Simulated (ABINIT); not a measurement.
## A GW chain in ABINIT: BAs (F-43m)

Wanted: ground state, empty states, screening and self-energy for BAs (F-43m).

Program: ABINIT 10.8.3. Level of theory: LDA and many-body steps on it, plane waves. Results are calculated unless marked as measured.

**Experimental background.**

- Gap 2.02 eV: indirect gap from square root of absorption coefficient, average of three samples; transmission and reflection spectroscopy; 300 K; bulk crystal (CVT-grown platelets about 10 um thick) (“Optical properties of cubic boron arsenide”, 2019, arxiv:1911.04914).

- Gap 4.12 eV: direct gap from square of absorption coefficient, average of two samples; spectroscopic ellipsometry; 300 K; bulk crystal (CVT-grown opaque bulk crystals) (“Optical properties of cubic boron arsenide”, 2019, arxiv:1911.04914).

- Gap 1.82 eV: indirect gap from Tauc plot of optical absorption; UV-visible absorption, indirect Tauc plot; 300 K; bulk crystal (three thin as-grown single crystals with the same absorption edge) (“Photoluminescence mapping and time-domain thermo-photoluminescence for rapid imaging and measurement of thermal conductivity of boron arsenide”, 2019, arxiv:1910.07149).

### Step 1. Set-up

The structure is cubic, space group F-43m (No. 216). Conventional cell: a = 4.777 Å, b = 4.777 Å, c = 4.777 Å, α = 90.00°, β = 90.00°, γ = 90.00°. Nearest to B lie 4 As at 2.07 Å. Nearest to As lie 4 B at 2.07 Å. Farther neighbours are not listed.

The cell and positions come from the Crystallography Open Database and are kept as given unless a step says otherwise.

### Step 2. Ground state

This step: ABINIT 10.8.3; DFT, LDA, plane waves, norm-conserving pseudopotentials.

The ground-state density comes first.

run.abi reads:

```
acell 3*1.0 Angstrom
rprim 
  -0.000000000000 2.388500000000 2.388500000000
  2.388500000000 -0.000000000000 2.388500000000
  2.388500000000 2.388500000000 -0.000000000000
ntypat 2
znucl 5 33
natom 2
typat 1 2
xred 
  0.000000000000 0.000000000000 0.000000000000
  0.250000000000 0.250000000000 0.250000000000
pp_dirpath "pseudos"
pseudos "B.upf, As.upf"
ecut 44
ngkpt 8 8 8
nshiftk 1
shiftk 0 0 0
kptopt 1
chksymbreak 0
nband 18
occopt 1
tolvrs 1e-10
nstep 60
prtwf 0
indata_prefix "in"
outdata_prefix "out"
tmpdata_prefix "tmp"
```

Command:

```console
OMP_NUM_THREADS=1 mpirun -n 4 abinit run.abi > log
```

Numbers of over 12 decimals in the logs are rounded to 6 here.

The program printed:

```text
.Version 10.8.3 of ABINIT. v10.8.2 released Aug 2026.

 Symmetries : space group F-4 3 m (#216); Bravais cF (face-center cubic)
================================================================================
 Values of the parameters that define the memory need of the present run
     intxc =       0    ionmov =       0      iscf =       7    lmnmax =       6
     lnmax =       6     mgfft =      40  mpssoang =       3    mqgrid =    3001
     natom =       2  nloc_mem =       1    nspden =       1   nspinor =       1
    nsppol =       1      nsym =      24    n1xccc =    2501    ntypat =       2
    occopt =       1   xclevel =       1
-    mband =          18        mffmem =           1         mkmem =           8
       mpw =        2601          nfft =       64000          nkpt =          29
================================================================================
  Rough estimation (10% accuracy) of disk space for files :
================================================================================

--------------------------------------------------------------------------------
------------- Echo of variables that govern the present computation ------------
--------------------------------------------------------------------------------
 -outvars: echo values of preprocessed input variables --------
            acell      1.8897261259E+00  1.8897261259E+00  1.8897261259E+00 Bohr

      chksymbreak           0
             ecut      4.40000000E+01 Hartree
-          fftalg         312

              ixc       -1012
              kpt      0.00000000E+00  0.00000000E+00  0.00000000E+00
                       1.25000000E-01  0.00000000E+00  0.00000000E+00
                       2.50000000E-01  0.00000000E+00  0.00000000E+00
                       3.75000000E-01  0.00000000E+00  0.00000000E+00
                       5.00000000E-01  0.00000000E+00  0.00000000E+00
                       1.25000000E-01  1.25000000E-01  0.00000000E+00
                       2.50000000E-01  1.25000000E-01  0.00000000E+00
                       3.75000000E-01  1.25000000E-01  0.00000000E+00
                       5.00000000E-01  1.25000000E-01  0.00000000E+00
   [... 18 further rows ...]
                      -3.75000000E-01  5.00000000E-01  1.25000000E-01
                      -2.50000000E-01  5.00000000E-01  2.50000000E-01
         kptrlatt        8    0    0      0    8    0      0    0    8
          kptrlen      5.10656775E+01
P           mkmem           8
            natom           2
            nband          18
            ngfft          40      40      40
             nkpt          29
            nstep          60
             nsym          24
           ntypat           2
              occ      2.000000  2.000000  2.000000  2.000000  2.000000  2.000000
                       2.000000  2.000000  2.000000  2.000000  2.000000  2.000000
                       2.000000  0.000000  0.000000  0.000000  0.000000  0.000000
            prtwf           0
            rprim     -0.0000000000E+00  2.3885000000E+00  2.3885000000E+00
[...]
spgroup         216

           tolvrs      1.00000000E-10

             xred      0.0000000000E+00  0.0000000000E+00  0.0000000000E+00
[...]
znucl        5.00000   33.00000

================================================================================

 chkinp: Checking input parameters for consistency.

================================================================================
== DATASET  1 ==================================================================
-   mpi_nproc: 4, omp_nthreads: 1 (-1 if OMP is not activated)

--- !DatasetInfo
iteration_state: {dtset: 1, }
dimensions: {natom: 2, nkpt: 29, mband: 18, nsppol: 1, nspinor: 1, nspden: 1, mpw: 2601, }
cutoff_energies: {ecut:  44.0, pawecutdg:  -1.0, }
electrons: {nelect:   2.60000000E+01, charge:   0.00000000E+00, occopt:   1.00000000E+00, tsmear:   1.00000000E-02, }

 Real(R)+Recip(G) space primitive vectors, cartesian coordinates (Bohr,Bohr^-1):
 R(1)=  0.0000000  4.5136109  4.5136109  G(1)= -0.1107761  0.1107761  0.1107761
 R(2)=  4.5136109  0.0000000  4.5136109  G(2)=  0.1107761 -0.1107761  0.1107761
 R(3)=  4.5136109  4.5136109  0.0000000  G(3)=  0.1107761  0.1107761 -0.1107761
 Unit cell volume ucvol=  1.8390873E+02 bohr^3
 Angles (23,13,12)=  6.00000000E+01  6.00000000E+01  6.00000000E+01 degrees

 getcut: wavevector=  0.0000  0.0000  0.0000  ngfft=  40  40  40
         ecut(hartree)=     44.000   => boxcut(ratio)=   2.09860

--- Pseudopotential description ------------------------------------------------
- B Generated using ONCVPSP code by D. R. Hamann
-  5.00000   3.00000  180309                  znucl, zion, pspdat
12 -1012 1 -1 1498                            pspcod,pspxc,lmax,lloc,mmax
     nproj     2     2     0
  pspatm : epsatm=    3.19369156
         --- l  ekb(1:nproj) -->
[...]
pspatm: atomic psp has been read  and splines computed

- As Generated using ONCVPSP code by D. R. Hamann
- 33.00000  23.00000  180309                  znucl, zion, pspdat
12 -1012 2 -1 1326                            pspcod,pspxc,lmax,lloc,mmax
     nproj     2     2     2
  pspatm : epsatm=   24.70505022
         --- l  ekb(1:nproj) -->
[...]
2  -10.058836   -4.332574
 pspatm: atomic psp has been read  and splines computed

   7.25367286E+02                                ecore*ucvol(ha*bohr**3)
--------------------------------------------------------------------------------

_setup2: Arith. and geom. avg. npw (full set) are    2564.154    2564.133

================================================================================

--- !BeginCycle
iteration_state: {dtset: 1, }
solver: {iscf: 7, nstep: 60, nline: 4, wfoptalg: 0, }
tolerances: {tolvrs: 1.00E-10, }

     iter   Etot(hartree)      deltaE(h)  residm     vres2
 ETOT  1  -310.39078290113    -3.104E+02 1.456E+00 2.223E+02
 ETOT  2  -311.26520774852    -8.744E-01 1.832E-02 9.896E+01
 ETOT  3  -311.27731079672    -1.210E-02 2.657E-03 1.541E+00
 ETOT  4  -311.27742436277    -1.136E-04 1.834E-03 7.389E-02
 ETOT  5  -311.27745571621    -3.135E-05 5.148E-04 1.516E-02
 ETOT  6  -311.27745697790    -1.262E-06 8.442E-04 1.700E-03
 ETOT  7  -311.27745711881    -1.409E-07 2.333E-04 1.328E-05
 ETOT  8  -311.27745712001    -1.191E-09 7.202E-04 4.390E-09
 ETOT  9  -311.27745712001    -3.126E-12 1.782E-04 3.220E-10
 ETOT 10  -311.27745712000     1.273E-11 4.180E-04 2.736E-13

 At SCF step   10       vres2   =  2.74E-13 < tolvrs=  1.00E-10 =>converged.

 Cartesian components of stress tensor (hartree/bohr^3)
  sigma(1 1)=  5.62774196E-04  sigma(3 2)=  0.00000000E+00
  sigma(2 2)=  5.62774196E-04  sigma(3 1)=  0.00000000E+00
  sigma(3 3)=  5.62774196E-04  sigma(2 1)=  0.00000000E+00

--- !ResultsGS
iteration_state: {dtset: 1, }
comment   : Summary of ground state results
lattice_vectors:
- [ -0.0000000,   4.5136109,   4.5136109, ]
- [  4.5136109,  -0.0000000,   4.5136109, ]
- [  4.5136109,   4.5136109,  -0.0000000, ]
lattice_lengths: [   6.38321,    6.38321,    6.38321, ]
lattice_angles: [ 60.000,  60.000,  60.000, ] # degrees, (23, 13, 12)
lattice_volume:   1.8390873E+02
convergence: {deltae:  1.273E-11, res2:  2.736E-13, residm:  4.180E-04, diffor: null, }
etotal    :  -3.11277457E+02
entropy   :   0.00000000E+00
fermie    :   2.85306864E-01
cartesian_stress_tensor: # hartree/bohr^3
- [  5.62774196E-04,   0.00000000E+00,   0.00000000E+00, ]
- [  0.00000000E+00,   5.62774196E-04,   0.00000000E+00, ]
- [  0.00000000E+00,   0.00000000E+00,   5.62774196E-04, ]
pressure_GPa:  -1.6557E+01
xred      :
- [  0.0000E+00,   0.0000E+00,   0.0000E+00,  B]
- [  2.5000E-01,   2.5000E-01,   2.5000E-01, As]
cartesian_forces: # hartree/bohr
- [ -0.00000000E+00,  -0.00000000E+00,  -0.00000000E+00, ]
- [ -0.00000000E+00,  -0.00000000E+00,  -0.00000000E+00, ]
force_length_stats: {min:   0.00000000E+00, max:   0.00000000E+00, mean:   0.00000000E+00, }

 Integrated electronic density in atomic spheres:
 ------------------------------------------------
 Atom  Sphere_radius  Integrated_density
    1        2.00000          2.54971885
    2        2.00000         20.50276107
================================================================================

 ----iterations are completed or convergence reached----

 Mean square residual over all n,k,spin=   11.321E-07; max=  41.805E-05
 reduced coordinates (array xred) for    2 atoms
       0.000000000000      0.000000000000      0.000000000000
       0.250000000000      0.250000000000      0.250000000000
 rms dE/dt=  0.0000E+00; max dE/dt=  0.0000E+00; dE/dt below (all hartree)
    1       0.000000000000      0.000000000000      0.000000000000
    2       0.000000000000      0.000000000000      0.000000000000

 cartesian coordinates (angstrom) at end:
    1      0.000000     0.000000     0.000000
    2      1.194250     1.194250     1.194250

 cartesian forces (hartree/bohr) at end:
    1     -0.000000    -0.000000    -0.000000
    2     -0.000000    -0.000000    -0.000000
 frms,max,avg= 0.0000000E+00 0.0000000E+00   0.000E+00  0.000E+00  0.000E+00 h/b

 cartesian forces (eV/Angstrom) at end:
    1     -0.000000    -0.000000    -0.000000
    2     -0.000000    -0.000000    -0.000000
 frms,max,avg= 0.0000000E+00 0.0000000E+00   0.000E+00  0.000E+00  0.000E+00 e/A
 length scales=  1.889726125908  1.889726125908  1.889726125908 bohr
              =  1.000000000000  1.000000000000  1.000000000000 angstroms
 prteigrs : about to open file out_EIG
 Fermi (or HOMO) energy (hartree) =   0.28531   Average Vxc (hartree)=  -0.42392
 Eigenvalues (hartree) for nkpt=  29  k points:
 kpt#   1, nband= 18, wtk=  0.00195, kpt=  0.0000  0.0000  0.0000 (reduced coord)
  -6.49641   -4.43418   -4.43418   -4.43418   -1.03529   -1.03529   -1.03529   -1.03446
  -1.03446   -0.28054    0.28531    0.28531    0.28531    0.40509    0.40509    0.40509
   0.45588    0.62946
 prteigrs : prtvol=0 or 1, do not print more k-points.

--- !EnergyTerms
iteration_state     : {dtset: 1, }
comment             : Components of total free energy in Hartree
kinetic             :  1.38083154569602E+02
hartree             :  1.24404910506707E+02
xc                  : -3.22178819045225E+01
Ewald energy        : -1.42752833839720E+02
psp_core            :  3.94417004691896E+00
local_psp           : -3.26545445929201E+02
non_local_psp       : -7.61935305697804E+01
total_energy        : -3.11277457119996E+02
total_energy_eV     : -8.47029111535900E+03
band_energy         : -4.95915609117114E+01

 Cartesian components of stress tensor (hartree/bohr^3)
  sigma(1 1)=  5.62774196E-04  sigma(3 2)=  0.00000000E+00
  sigma(2 2)=  5.62774196E-04  sigma(3 1)=  0.00000000E+00
  sigma(3 3)=  5.62774196E-04  sigma(2 1)=  0.00000000E+00

-Cartesian components of stress tensor (GPa)         [Pressure= -1.6557E+01 GPa]
- sigma(1 1)=  1.65573885E+01  sigma(3 2)=  0.00000000E+00
- sigma(2 2)=  1.65573885E+01  sigma(3 1)=  0.00000000E+00
- sigma(3 3)=  1.65573885E+01  sigma(2 1)=  0.00000000E+00

== END DATASET(S) ==============================================================
================================================================================

 -outvars: echo values of variables after computation  --------
           etotal     -3.1127745712E+02
            nband          18
             nkpt          29
          spgroup         216
 [... the other variables as echoed above ...]

 Calculation completed.
```

Elapsed: 16 s, on 4 MPI ranks of Arm Neoverse V1, shared host; peak memory 0.3 GiB; 64 s of CPU time.

Numbers from this step:

```yaml
total_energy: -8470.2911 eV
gap: 1.151 eV
k_of_the_valence_top: 0, 0, 0
k_of_the_conduction_bottom: 0.375, 0.375, 0
least_direct_gap: 3.259 eV
pressure: -16.56 GPa
```

The gap is indirect, with the least direct gap 2.11 eV higher.

The cutoff was set for levels, not for stress, so the pressure can be off by some GPa.

(Continued in part 2 of 3.)

[Paths, hosts, dates, memory and timing lines, banners, echoed tables and standing remarks are left out of the program output.]

[Logs are printed without paths, hosts, clocks, repeated set-up lines and the standing remarks that a program may print on its own settings, such as how far it seeks lower states.]

[Runs of the session that timed out or met a known fault of the program may be left out.]

[Hosts, paths, dates, database ids (printed as entryN), source tags and the programs' standing remarks are cut or masked in the printed files.]

[G0W0 gaps are taken among the corrected bands and points alone; a level outside them can change the order at an edge.]

[Where the unnamed code stands beside ABINIT at settings called matched, ABINIT's density can come from a denser mesh and the files from another edition; pairs whose starting gaps differed by over 0.03 eV were left out, so agreement reads better than it is.]
